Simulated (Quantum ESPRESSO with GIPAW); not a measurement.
**ZrP2H2O6: NMR parameters from first principles**

Aim: the magnetic shielding of every site in ZrP2H2O6.

Method: DFT, PBEsol, plane-wave PAW (pslibrary 1.0.0 recipes), scalar-relativistic, GIPAW; a patched development version of the program, in Quantum ESPRESSO with GIPAW 8.0dev (patched build).

### Step 1. The structure

Symmetry: P-3, No. 147, trigonal system. The conventional cell has a = 5.517 Å, b = 5.517 Å, c = 5.624 Å, α = 90.00°, β = 90.00°, γ = 120.00°. Zr has 6 O at 2.07 Å nearest. P has 1 H at 1.41 Å and 3 O at 1.54 Å nearest. O has 1 P at 1.54 Å and 1 Zr at 2.07 Å nearest. Nearest to H lie 1 P at 1.41 Å. Farther neighbours and most contacts between anions are not listed.

The cell is a computed entry of the Materials Project; it need not be the form that is stable at ambient conditions.

This structure had its atoms relaxed beforehand (DFT, PBEsol, plane-wave PAW (pslibrary 1.0.0 recipes), Quantum ESPRESSO with GIPAW), starting from the database entry, since shieldings follow bond lengths closely.

### Step 2. The SCF step

The shielding is a linear response of the occupied states, which this run provides. It is converged far beyond what an energy needs, since the response uses the wavefunctions themselves. No empty states are asked for: the response is solved without them. The mesh has a spacing of 0.38 Å⁻¹ at most. The PAW files were made with ld1.x from the pslibrary 1.0.0 recipes, with GIPAW reconstruction switched on.

The input, scf.in:

```
&control
  calculation = 'scf'
  prefix = 'x'
  outdir = './tmp/'
  pseudo_dir = './'
/
&system
  ibrav = 0
  nat = 11
  ntyp = 4
  ecutwfc = 55
  ecutrho = 330
  nbnd = 30
/
&electrons
  conv_thr = 1.0d-10
  mixing_beta = 0.7
  electron_maxstep = 100
/
ATOMIC_SPECIES
  Zr 91.224 Zr.pbesol-spn-kjpaw_psl.1.0.0-gipaw.UPF
  P 30.974 P.pbesol-n-kjpaw_psl.1.0.0-gipaw.UPF
  O 15.999 O.pbesol-n-kjpaw_psl.1.0.0-gipaw.UPF
  H 1.008 H.pbesol-kjpaw_psl.1.0.0-gipaw.UPF
CELL_PARAMETERS angstrom
  5.51709575 0.00000000 0.00000000
  -2.75854787 4.77794507 0.00000000
  0.00000000 0.00000000 5.62376600
ATOMIC_POSITIONS crystal
  Zr -0.00000000 -0.00000000 -0.00000000
  P 0.33333333 0.66666667 0.28506869
  P 0.66666667 0.33333333 0.71493131
  O 0.16487220 0.80572750 0.20647267
  O 0.19427250 0.35914470 0.20647267
  O 0.64085530 0.83512780 0.20647267
  O 0.83512780 0.19427250 0.79352733
  O 0.80572750 0.64085530 0.79352733
  O 0.35914470 0.16487220 0.79352733
  H 0.33333333 0.66666667 0.53554402
  H 0.66666667 0.33333333 0.46445598
K_POINTS automatic
  4 4 3 0 0 0
```

The run is started by

```
$ mpirun -np 4 pw.x -nk 4 -in scf.in > scf.out
```

The program printed:

```text
using ibrav=0 with symmetry is DISCOURAGED, use correct ibrav instead

     bravais-lattice index     =            0
     lattice parameter (alat)  =      10.4258  a.u.
     unit-cell volume          =    1000.4042 (a.u.)^3
     number of atoms/cell      =           11
     number of atomic types    =            4
     number of electrons       =        60.00
     number of Kohn-Sham states=           30
     kinetic-energy cutoff     =      55.0000  Ry
     charge density cutoff     =     330.0000  Ry
     scf convergence threshold =      1.0E-10
     mixing beta               =       0.7000
     number of iterations used =            8  plain     mixing
     Exchange-correlation= SLA-PW-PSX-PSC
                           (   1   4  10   8   0   0   0)
[...]
Zr               12.00    91.22400     Zr( 1.00)
     P                 5.00    30.97400     P ( 1.00)
     O                 6.00    15.99900     O ( 1.00)
     H                 1.00     1.00800     H ( 1.00)

      6 Sym. Ops., with inversion, found
[...]
number of k points=    10
[...]
Dense  grid:   101215 G-vectors     FFT dimensions: (  64,  64,  64)

     Smooth grid:    55101 G-vectors     FFT dimensions: (  50,  50,  54)

     Check: negative core charge=   -0.000004

     Initial potential from superposition of free atoms

     starting charge      59.9977, renormalised to      60.0000
     Starting wfcs are   47 randomized atomic wfcs

     Self-consistent Calculation

     iteration #  1     ecut=    55.00 Ry     beta= 0.70
     Davidson diagonalization with overlap
     ethr =  1.00E-02,  avg # of iterations =  2.0

     total energy              =    -659.83664415 Ry
     estimated scf accuracy    <       3.10799430 Ry

     iteration #  2     ecut=    55.00 Ry     beta= 0.70
     Davidson diagonalization with overlap
     ethr =  5.18E-03,  avg # of iterations =  6.8

     total energy              =    -661.53977923 Ry
     estimated scf accuracy    <       2.33761391 Ry

     iteration #  3     ecut=    55.00 Ry     beta= 0.70
     Davidson diagonalization with overlap
     ethr =  3.90E-03,  avg # of iterations =  2.0

     total energy              =    -661.37871075 Ry
     estimated scf accuracy    <       0.52852403 Ry

[...]
total energy              =    -661.93577272 Ry
[...]
iteration # 39     ecut=    55.00 Ry     beta= 0.70
     Davidson diagonalization with overlap
     ethr =  2.17E-12,  avg # of iterations =  2.0

     total energy              =    -661.93577272 Ry
     estimated scf accuracy    <          2.2E-09 Ry

     iteration # 40     ecut=    55.00 Ry     beta= 0.70
     Davidson diagonalization with overlap
     ethr =  2.17E-12,  avg # of iterations =  5.7

     End of self-consistent calculation
     [one-electron energies left out]

!    total energy              =    -661.93577272 Ry
     total all-electron energy =     -9462.954982 Ry
     estimated scf accuracy    <          2.6E-11 Ry

     The total energy is the sum of the following terms:
     one-electron contribution =    -183.63138949 Ry
     hartree contribution      =     119.62190767 Ry
     xc contribution           =     -72.74182155 Ry
     ewald contribution        =    -182.48993185 Ry
     one-center paw contrib.   =    -342.69453749 Ry

     convergence has been achieved in  40 iterations
[...]
JOB DONE.
```

Elapsed: 2 min, on 4 MPI ranks of Arm Neoverse V1, shared host; peak memory 0.91 GiB; 8 min of CPU time.

It converged in 40 cycles to an estimated accuracy of 3e-11 Ry, on 10 irreducible k-points.

### Step 3. Magnetic response

The job finds the current that a weak uniform field induces (applied as a long wave, q_gipaw) and the field that this current makes at each nucleus. On atoms with p or d valence electrons much of the paramagnetic part arises close to the nucleus, where the PAW partial waves rebuild the true states. pawproj makes the reconstruction use the PAW data sets' own projectors.

The input, nmr.in:

```
&inputgipaw
  job = 'nmr'
  prefix = 'x'
  tmp_dir = './tmp/'
  restart_mode = 'from_scratch'
  verbosity = 'low'
  q_gipaw = 0.01
  spline_ps = .true.
  conv_threshold = 1.0d-11
  use_nmr_macroscopic_shape = .false.
  pawproj(1) = .true.
  pawproj(2) = .true.
  pawproj(3) = .true.
  pawproj(4) = .true.
/
```

The run is started by

```
$ mpirun -np 4 gipaw.x -in nmr.in > nmr.out
```

The program printed:

```text
[banner, memory and clock lines left out]
[a note of our patched build left out]

     Parallelizing q-star over 1 images

     IMPORTANT: XC functional enforced from input :
     Exchange-correlation= PBESOL
                           (   1   4  10   8   0   0   0)
     Any further DFT definition will be discarded
     Please, verify this is what you really want

     Check: negative core charge=   -0.000004
[...]
projs nearly linearly dependent: l=0  n1,n2= 1, 2  s=  0.99376748
[...]
projs nearly linearly dependent: l=0  n1,n2= 1, 2  s=  0.99970544
[...]
WARNING: some symmetry operations do not permute x, y and z, so the susceptibility and the shape term are
     wrong: all shieldings move alike (in wurtzite BN nosym gave 13 and 6 ppm more at 3 and 6 points an axis).
     Run pw.x with nosym, and raise the mesh until the susceptibility stays

     alpha_pv=     95.2623 eV

     spline_ps is .false., expect some extrapolation errors

     q-space interpolation up to    66.00 Rydberg

     GIPAW job: nmr
     NMR macroscopic correction: no
[...]
Computing the magnetic susceptibility     isolve=0    ethr=  0.1000E-10
     Starting from scratch
     k-point #    1 of    10      pool #  1    cpu time:       1.7
[...]
End of magnetic susceptibility calculation

     f-sum rule (1st term):
           -59.4045         -0.0003          0.0000
             0.0003        -59.4045          0.0000
             0.0000          0.0000        -59.3535

     f-sum rule (2nd term):
            -1.1166          0.0002          0.0000
            -0.0002         -1.1166          0.0000
             0.0000          0.0000         -1.1573

     f-sum rule (should be   -60.5078):
           -60.5211         -0.0001          0.0000
             0.0001        -60.5211          0.0000
             0.0000          0.0000        -60.5108

[... susceptibilities left out ...]
     Contributions to the NMR chemical shifts: -------------------------------

     Macroscopic shape contribution in ppm:                    0.00
             0.0000          0.0000          0.0000
             0.0000          0.0000          0.0000
             0.0000          0.0000          0.0000

     Core contribution in ppm:

     Atom  1  Zr  pos: (  0.000000 -0.000000 -0.000000)  core sigma:        3666.73
     Atom  2  P   pos: ( -0.000000  0.577350  0.290580)  core sigma:         907.87
     Atom  3  P   pos: (  0.500000  0.288675  0.728754)  core sigma:         907.87
     Atom  4  O   pos: ( -0.237992  0.697780  0.210465)  core sigma:         270.50
     Atom  5  O   pos: (  0.014700  0.311028  0.210465)  core sigma:         270.50
     Atom  6  O   pos: (  0.223291  0.723242  0.210465)  core sigma:         270.50
     Atom  7  O   pos: (  0.737992  0.168245  0.808870)  core sigma:         270.50
     Atom  8  O   pos: (  0.485300  0.554997  0.808870)  core sigma:         270.50
     Atom  9  O   pos: (  0.276709  0.142784  0.808870)  core sigma:         270.50
     Atom 10  H   pos: ( -0.000000  0.577350  0.545898)  core sigma:           0.00
     Atom 11  H   pos: (  0.500000  0.288675  0.473436)  core sigma:           0.00

     Bare contribution in ppm:

     Atom  1  Zr  pos: (  0.000000 -0.000000 -0.000000)  bare sigma:           0.60
[...]
Atom  2  P   pos: ( -0.000000  0.577350  0.290580)  bare sigma:         -37.19
[...]
Atom  3  P   pos: (  0.500000  0.288675  0.728754)  bare sigma:         -37.19
[...]
Atom  4  O   pos: ( -0.237992  0.697780  0.210465)  bare sigma:          14.71
[...]
Atom  5  O   pos: (  0.014700  0.311028  0.210465)  bare sigma:          14.71
[...]
Atom  6  O   pos: (  0.223291  0.723242  0.210465)  bare sigma:          14.71
[...]
Atom  7  O   pos: (  0.737992  0.168245  0.808870)  bare sigma:          14.71
[...]
Atom  8  O   pos: (  0.485300  0.554997  0.808870)  bare sigma:          14.71
[...]
Atom  9  O   pos: (  0.276709  0.142784  0.808870)  bare sigma:          14.71
[...]
Atom 10  H   pos: ( -0.000000  0.577350  0.545898)  bare sigma:          16.06
[...]
Atom 11  H   pos: (  0.500000  0.288675  0.473436)  bare sigma:          16.06
[...]
Diamagnetic contribution in ppm:

     Atom  1  Zr  pos: (  0.000000 -0.000000 -0.000000)  dia sigma:         -27.55
[...]
Atom  2  P   pos: ( -0.000000  0.577350  0.290580)  dia sigma:          -2.12
[...]
Atom  3  P   pos: (  0.500000  0.288675  0.728754)  dia sigma:          -2.12
[...]
Atom  4  O   pos: ( -0.237992  0.697780  0.210465)  dia sigma:          17.96
[...]
Atom  5  O   pos: (  0.014700  0.311028  0.210465)  dia sigma:          17.96
[...]
Atom  6  O   pos: (  0.223291  0.723242  0.210465)  dia sigma:          17.96
[...]
Atom  7  O   pos: (  0.737992  0.168245  0.808870)  dia sigma:          17.96
[...]
Atom  8  O   pos: (  0.485300  0.554997  0.808870)  dia sigma:          17.96
[...]
Atom  9  O   pos: (  0.276709  0.142784  0.808870)  dia sigma:          17.96
[...]
Atom 10  H   pos: ( -0.000000  0.577350  0.545898)  dia sigma:           1.03
[...]
Atom 11  H   pos: (  0.500000  0.288675  0.473436)  dia sigma:           1.03
[...]
Paramagnetic contribution in ppm:

     Atom  1  Zr  pos: (  0.000000 -0.000000 -0.000000)  para sigma:       -2747.70
[...]
Atom  2  P   pos: ( -0.000000  0.577350  0.290580)  para sigma:        -599.05
[...]
Atom  3  P   pos: (  0.500000  0.288675  0.728754)  para sigma:        -599.05
[...]
Atom  4  O   pos: ( -0.237992  0.697780  0.210465)  para sigma:         -39.98
[...]
Atom  5  O   pos: (  0.014700  0.311028  0.210465)  para sigma:         -39.98
[...]
Atom  6  O   pos: (  0.223291  0.723242  0.210465)  para sigma:         -39.98
[...]
Atom  7  O   pos: (  0.737992  0.168245  0.808870)  para sigma:         -39.98
[...]
Atom  8  O   pos: (  0.485300  0.554997  0.808870)  para sigma:         -39.98
[...]
Atom  9  O   pos: (  0.276709  0.142784  0.808870)  para sigma:         -39.98
[...]
Atom 10  H   pos: ( -0.000000  0.577350  0.545898)  para sigma:           0.00
[...]
Atom 11  H   pos: (  0.500000  0.288675  0.473436)  para sigma:           0.00
[...]
Paramagnetic US occ-occ contribution in ppm:

     Atom  1  Zr  pos: (  0.000000 -0.000000 -0.000000)  para_oo sigma:         -13.08
[...]
Atom  2  P   pos: ( -0.000000  0.577350  0.290580)  para_oo sigma:          -3.94
[...]
Atom  3  P   pos: (  0.500000  0.288675  0.728754)  para_oo sigma:          -3.94
[...]
Atom  4  O   pos: ( -0.237992  0.697780  0.210465)  para_oo sigma:          -2.37
[...]
Atom  5  O   pos: (  0.014700  0.311028  0.210465)  para_oo sigma:          -2.37
[...]
Atom  6  O   pos: (  0.223291  0.723242  0.210465)  para_oo sigma:          -2.37
[...]
Atom  7  O   pos: (  0.737992  0.168245  0.808870)  para_oo sigma:          -2.37
[...]
Atom  8  O   pos: (  0.485300  0.554997  0.808870)  para_oo sigma:          -2.37
[...]
Atom  9  O   pos: (  0.276709  0.142784  0.808870)  para_oo sigma:          -2.37
[...]
Atom 10  H   pos: ( -0.000000  0.577350  0.545898)  para_oo sigma:           0.00
[...]
Atom 11  H   pos: (  0.500000  0.288675  0.473436)  para_oo sigma:           0.00
[...]
Paramagnetic US L_R Q_R contribution in ppm:

     Atom  1  Zr  pos: (  0.000000 -0.000000 -0.000000)  para_lq sigma:        1026.71
[...]
Atom  2  P   pos: ( -0.000000  0.577350  0.290580)  para_lq sigma:          29.91
[...]
Atom  3  P   pos: (  0.500000  0.288675  0.728754)  para_lq sigma:          29.91
[...]
Atom  4  O   pos: ( -0.237992  0.697780  0.210465)  para_lq sigma:        -205.94
[...]
Atom  5  O   pos: (  0.014700  0.311028  0.210465)  para_lq sigma:        -205.94
[...]
Atom  6  O   pos: (  0.223291  0.723242  0.210465)  para_lq sigma:        -205.94
[...]
Atom  7  O   pos: (  0.737992  0.168245  0.808870)  para_lq sigma:        -205.94
[...]
Atom  8  O   pos: (  0.485300  0.554997  0.808870)  para_lq sigma:        -205.94
[...]
Atom  9  O   pos: (  0.276709  0.142784  0.808870)  para_lq sigma:        -205.94
[...]
Atom 10  H   pos: ( -0.000000  0.577350  0.545898)  para_lq sigma:           0.00
[...]
Atom 11  H   pos: (  0.500000  0.288675  0.473436)  para_lq sigma:           0.00
[...]
Total NMR chemical shifts in ppm: ---------------------------------------
     (adopting the Simpson convention for anisotropy and asymmetry)-----------

     Atom  1  Zr  pos: (  0.000000 -0.000000 -0.000000)  Total sigma:        1905.70
          1943.4038        -20.5075          0.0000
            20.5075       1943.4038          0.0000
             0.0000          0.0000       1830.2915

     Zr      1    anisotropy:   -113.11    eta:    0.0000
[...]
Atom  2  P   pos: ( -0.000000  0.577350  0.290580)  Total sigma:         295.48
           331.2226          1.7474          0.0000
            -1.7474        331.2226         -0.0000
             0.0000         -0.0000        223.9958

     P       2    anisotropy:   -107.23    eta:    0.0000
[...]
Atom  3  P   pos: (  0.500000  0.288675  0.728754)  Total sigma:         295.48
[... its tensor is left out ...]
     Atom  4  O   pos: ( -0.237992  0.697780  0.210465)  Total sigma:          54.89
            91.6750        -63.0022         81.8316
           -67.5294         30.1468        -50.6237
           108.0724        -61.3452         42.8362

     O       4    anisotropy:    228.20    eta:    0.1361
[...]
Atom  5  O   pos: (  0.014700  0.311028  0.210465)  Total sigma:          54.89
[... its tensor is left out ...]
     Atom  6  O   pos: (  0.223291  0.723242  0.210465)  Total sigma:          54.89
[... its tensor is left out ...]
     Atom  7  O   pos: (  0.737992  0.168245  0.808870)  Total sigma:          54.89
[... its tensor is left out ...]
     Atom  8  O   pos: (  0.485300  0.554997  0.808870)  Total sigma:          54.89
[... its tensor is left out ...]
     Atom  9  O   pos: (  0.276709  0.142784  0.808870)  Total sigma:          54.89
[... its tensor is left out ...]
     Atom 10  H   pos: ( -0.000000  0.577350  0.545898)  Total sigma:          17.08
            15.6305          0.0200         -0.0000
            -0.0200         15.6305          0.0000
            -0.0000          0.0000         19.9901

     H      10    anisotropy:      4.36    eta:    0.0000
[...]
Atom 11  H   pos: (  0.500000  0.288675  0.473436)  Total sigma:          17.08
[... its tensor is left out ...]
```

Run time: 9.3 min. Hardware: 4 MPI ranks; peak memory 0.58 GiB; 37 min of CPU time.

[end of part 1 of 2]

[Banner, clock, file and message-heading lines were taken out of the pw.x and gipaw.x logs.]

[Logs are printed without paths, hosts, clocks, repeated set-up lines and the standing remarks that a program may print on its own settings, such as how far it seeks lower states.]

[Hosts, paths, dates, database ids (printed as entryN), source tags and the programs' standing remarks are cut or masked in the printed files.]

[Where no reference line passes its bar on scatter, no shift is given, so a measured shift of this compound may stand uncompared.]
